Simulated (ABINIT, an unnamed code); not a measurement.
# A GW chain in ABINIT: AlAs (F-43m), part 3 of 3

Wanted: ground state, empty states, screening and self-energy for AlAs (F-43m).

ABINIT 10.8.3.22 (patched build); LDA and many-body steps on it, plane waves. Known limits of the many-body steps: not at the basis limit; exchange with frozen shells missing; no spin-orbit coupling; coarse k mesh.

So far. Step 4 (Empty states on the mesh, 4×4×4 mesh, 90 bands): On this mesh the gap is 1.351 eV. Step 5 (Screening, 4×4×4 mesh, 82 bands, screening to 176.9 eV): Local fields lower ε∞ by 11 %. On a Γ-centred mesh this coarse the value itself is usually too large, while a short band sum pulls it down.

### Step 6. Self-energy, 4×4×4 mesh, 82 bands, screening to 176.9 eV

The self-energy is evaluated for the states that the input lists, and the levels follow from it, in one-shot runs by the linearised quasiparticle equation.

This step: G0W0 on LDA, plane waves, norm-conserving pseudopotentials.

run.abi

```
acell 3*1.0 Angstrom
rprim 
  -0.000000000000 2.830400000000 2.830400000000
  2.830400000000 0.000000000000 2.830400000000
  2.830400000000 2.830400000000 0.000000000000
ntypat 2
znucl 13 33
natom 2
typat 1 2
xred 
  0.000000000000 0.000000000000 0.000000000000
  0.250000000000 0.250000000000 0.250000000000
pp_dirpath "pseudos"
pseudos "Al.upf, As.upf"
ecut 34
ngkpt 4 4 4
nshiftk 1
shiftk 0 0 0
kptopt 1
chksymbreak 0
istwfk *1
occopt 1
irdwfk 1
optdriver 4
nband 82
gwcalctyp 0
ecutsigx 34
symsigma 1
nkptgw 2
kptgw 
  0.0000000000 0.0000000000 0.0000000000
  0.5000000000 0.5000000000 0.0000000000
bdgw 
  7 13
  8 11
ecuteps 6.5
irdscr 1
ppmodel 1
indata_prefix "in"
outdata_prefix "out"
tmpdata_prefix "tmp"
```

Launch:

```console
> abinit run.abi > log
```

Numbers of over 12 decimals in the logs are rounded to 6 here.

What it wrote:

```text
.Version 10.8.3.22 of ABINIT. v10.8.2 released Aug 2026.

 Symmetries : space group F-4 3 m (#216); Bravais cF (face-center cubic)
[... echo of the input left out ...]
== DATASET  1 ==================================================================
-   mpi_nproc: 1, omp_nthreads: -1 (-1 if OMP is not activated)

--- !DatasetInfo
iteration_state: {dtset: 1, }
dimensions: {natom: 2, nkpt: 8, mband: 82, nsppol: 1, nspinor: 1, nspden: 1, mpw: 2914, }
cutoff_energies: {ecut:  34.0, pawecutdg:  -1.0, }
electrons: {nelect:   1.80000000E+01, charge:   0.00000000E+00, occopt:   1.00000000E+00, tsmear:   1.00000000E-02, }

 SIGMA: Calculation of the GW corrections

 Based on a program developped by R.W. Godby, V. Olevano, G. Onida, and L. Reining.
 Incorporated in ABINIT by V. Olevano, G.-M. Rignanese, and M. Torrent.
.Using double precision arithmetic ; gwpc =  8

[... cell and pseudopotentials left out ...]
--------------------------------------------------------------------------------

 ==== K-mesh for the wavefunctions ====
 Number of points in the irreducible wedge :     8
[... list of points left out ...]
 Together with 24 symmetry operations and time-reversal symmetry
 yields    64 points in the full Brillouin Zone.

 ==== Q-mesh for screening function ====
 Number of points in the irreducible wedge :     8
[... list of points left out ...]
 Together with 24 symmetry operations and time-reversal symmetry
 yields    64 points in the full Brillouin Zone.

 vcoul_init : cutoff-mode = AUXILIARY_FUNCTION
 q-points for optical limit:   1
     1)      0.000010    0.000020    0.000030
 setmesh: FFT mesh size selected  =    40x   40x   40
          total number of points  =        64000

 Number of electrons calculated from density =   18.0000; Expected =   18.0000
 average of density, n =  0.058817
 r_s =    1.5952
 omega_plasma =   23.3941 [eV]

 === KS Band Gaps ===
  >>>> For spin  1
   Minimum direct gap =   1.8347 [eV], located at k-point      :   0.0000  0.0000  0.0000
   Fundamental gap    =   1.3509 [eV], Top of valence bands at :   0.0000  0.0000  0.0000
                                       Bottom of conduction at :   0.5000  0.5000  0.0000
 SIGMA fundamental parameters:
 PLASMON POLE MODEL  1
 number of plane-waves for SigmaX                 2891
 number of plane-waves for SigmaC and W            259
 number of plane-waves for wavefunctions          2891
 number of bands                                    82
 number of independent spin polarizations            1
 number of spinorial components                      1
 number of k-points in IBZ                           8
 number of q-points in IBZ                           8
 number of symmetry operations                      24
 number of k-points in BZ                           64
 number of q-points in BZ                           64
 number of frequencies for dSigma/dE                 9
 frequency step for dSigma/dE [eV]                0.25
 number of omega for Sigma on real axis              0
 max omega for Sigma on real axis  [eV]           0.00
 zcut for avoiding poles [eV]                     0.10

 EPSILON^-1 parameters (SCR file):
 dimension of the eps^-1 matrix on file            259
 dimension of the eps^-1 matrix used               259
 number of plane-waves for wavefunctions          2891
 number of bands                                    82
 number of q-points in IBZ                           8
 number of frequencies                               2
 number of real frequencies                          1
 number of imag frequencies                          1

 matrix elements of self-energy operator (all in [eV])

 Perturbative Calculation

--- !SelfEnergy_ee
iteration_state: {dtset: 1, }
kpoint     : [   0.000,    0.000,    0.000, ]
spin       : 1
KS_gap     :    1.835
QP_gap     :    2.904
Delta_QP_KS:    1.069
data: !SigmaeeData |
     Band     E0 <VxcDFT>   SigX SigC(E0)      Z dSigC/dE  Sig(E)    E-E0       E
        7   3.709 -12.770 -15.317   1.568   0.781  -0.280 -13.535  -0.765   2.944
        8   3.709 -12.770 -15.317   1.568   0.781  -0.280 -13.535  -0.765   2.944
        9   3.709 -12.770 -15.317   1.568   0.781  -0.280 -13.535  -0.765   2.944
       10   5.544 -11.842  -7.656  -3.801   0.790  -0.266 -11.537   0.305   5.848
       11   7.973  -9.499  -4.835  -4.310   0.783  -0.277  -9.222   0.277   8.249
       12   7.973  -9.499  -4.835  -4.310   0.783  -0.277  -9.222   0.277   8.249
       13   7.973  -9.499  -4.835  -4.310   0.783  -0.277  -9.222   0.277   8.249

--- !SelfEnergy_ee
iteration_state: {dtset: 1, }
kpoint     : [   0.500,    0.500,    0.000, ]
spin       : 1
KS_gap     :    3.523
QP_gap     :    4.554
Delta_QP_KS:    1.030
data: !SigmaeeData |
     Band     E0 <VxcDFT>   SigX SigC(E0)      Z dSigC/dE  Sig(E)    E-E0       E
        8   1.536 -11.442 -14.619   2.090   0.769  -0.301 -12.278  -0.836   0.701
        9   1.536 -11.442 -14.619   2.090   0.769  -0.301 -12.278  -0.836   0.701
       10   5.060  -8.534  -4.576  -3.714   0.800  -0.250  -8.339   0.195   5.255
       11   5.922  -9.156  -5.076  -3.730   0.797  -0.255  -8.877   0.279   6.201

== END DATASET(S) ==============================================================
================================================================================

 -outvars: echo values of variables after computation  --------
           etotal      0.0000000000E+00
            nband          82
             nkpt           8
          spgroup         216
 [... the other variables as echoed above ...]

 Calculation completed.
```

Numbers from this step:

```
G0W0 gap on the points computed              : 2.311 eV
starting gap on the mesh                     : 1.351 eV
k of the valence top                         : 0, 0, 0
k of the conduction bottom                   : 0.5, 0.5, 0
Z at the valence top                         : 0.781
Z at the conduction bottom                   : 0.8
least direct G0W0 gap on the computed points : 2.904 eV
```

The gap on the mesh goes from 1.35 eV to 2.31 eV, a correction of +0.96 eV.

Limits: finite bands, cutoff and mesh; exchange with frozen shells missing; no spin-orbit coupling; coarse k mesh. v1 is the top filled band, c1 the lowest empty one. The levels before and after the correction (eV, zero at the valence-band top of each column):

|  | conduction bottom | valence top |
| --- | --- | --- |
| Kohn-Sham | 1.35 | 0.00 |
| G0W0 | 2.31 | 0.00 |

|  | level | energy (eV) |
| --- | --- | --- |
| Kohn-Sham | Γ v3-v1 | 0.000 |
| Kohn-Sham | Γ c1 | 1.835 |
| Kohn-Sham | Γ c2-c4 | 4.264 |
| Kohn-Sham | (0.5 0.5 0) v2-v1 | -2.173 |
| Kohn-Sham | (0.5 0.5 0) c1 | 1.351 |
| Kohn-Sham | (0.5 0.5 0) c2 | 2.213 |
| G0W0 | Γ v3-v1 | 0.000 |
| G0W0 | Γ c1 | 2.904 |
| G0W0 | Γ c2-c4 | 5.305 |
| G0W0 | (0.5 0.5 0) v2-v1 | -2.243 |
| G0W0 | (0.5 0.5 0) c1 | 2.311 |
| G0W0 | (0.5 0.5 0) c2 | 3.257 |

### Step 8. What came out

```yaml
lda_gap: 1.35 eV, indirect
g0w0_gap_on_the_mesh: 2.31 eV
gw_settings: 4×4×4 mesh, 82 bands, screening to 176.9 eV, Godby-Needs plasmon pole
known_limits: not at the basis limit; exchange with frozen shells missing; no spin-orbit coupling; coarse k mesh
```

**Reading.** G0W0 moves the gap on the mesh from 1.35 eV to 2.31 eV (+0.96 eV), with Z of 0.78 and 0.80 at the edges. Local fields lower the RPA ε∞ on this mesh from 17.55 to 15.67; a Γ-centred mesh this coarse tends to raise both, most where the direct gap is narrow, while a short band sum lowers them. Only 2 of the mesh's irreducible points were corrected, so a valley elsewhere could overtake. The dearest step here is «empty states on the mesh». Against experiment, by G0W0@LDA: the direct gap of 2.90 eV lies −0.11 eV from the measured 3.018 eV (direct, 300 K, quoted 2023). An exciton line or allowed optical edge lies below the quasiparticle gap by the binding energy; a forbidden edge can push the onset above it. The calculation has static nuclei and no excitons; a measured gap holds zero-point and thermal motion, which mostly lowers it. Bands and cutoff are finite, so the gap is not at the basis limit. The miss can reach some tenths of an eV and take either sign; the mesh is an error of its own. In the G0W0 run levels were corrected at 2 k points alone, so a gap called «on the mesh» is the least over those, and an edge elsewhere would be missed. The 4×4×4 mesh is coarse for this cell, which bears on the long-range parts of exchange and screening. The norm-conserving file of at least one element keeps a d shell over frozen s and p shells of the same row. Exchange with those shells is missing from the self-energy, an error of 0.3 to 0.9 eV in cases checked, whose sign depends on which edge lies on those atoms. The many-body steps are scalar-relativistic: spin-orbit coupling is not in them.

[Paths, hosts, dates, memory and timing lines, banners, echoed tables and standing remarks are left out of the program output.]

[Logs are printed without paths, hosts, clocks, repeated set-up lines and the standing remarks that a program may print on its own settings, such as how far it seeks lower states.]

[Runs of the session that timed out or met a known fault of the program may be left out.]

[Hosts, paths, dates, database ids (printed as entryN), source tags and the programs' standing remarks are cut or masked in the printed files.]

[G0W0 gaps are taken among the corrected bands and points alone; a level outside them can change the order at an edge.]

[Where the unnamed code stands beside ABINIT at settings called matched, ABINIT's density can come from a denser mesh and the files from another edition; pairs whose starting gaps differed by over 0.03 eV were left out, so agreement reads better than it is.]
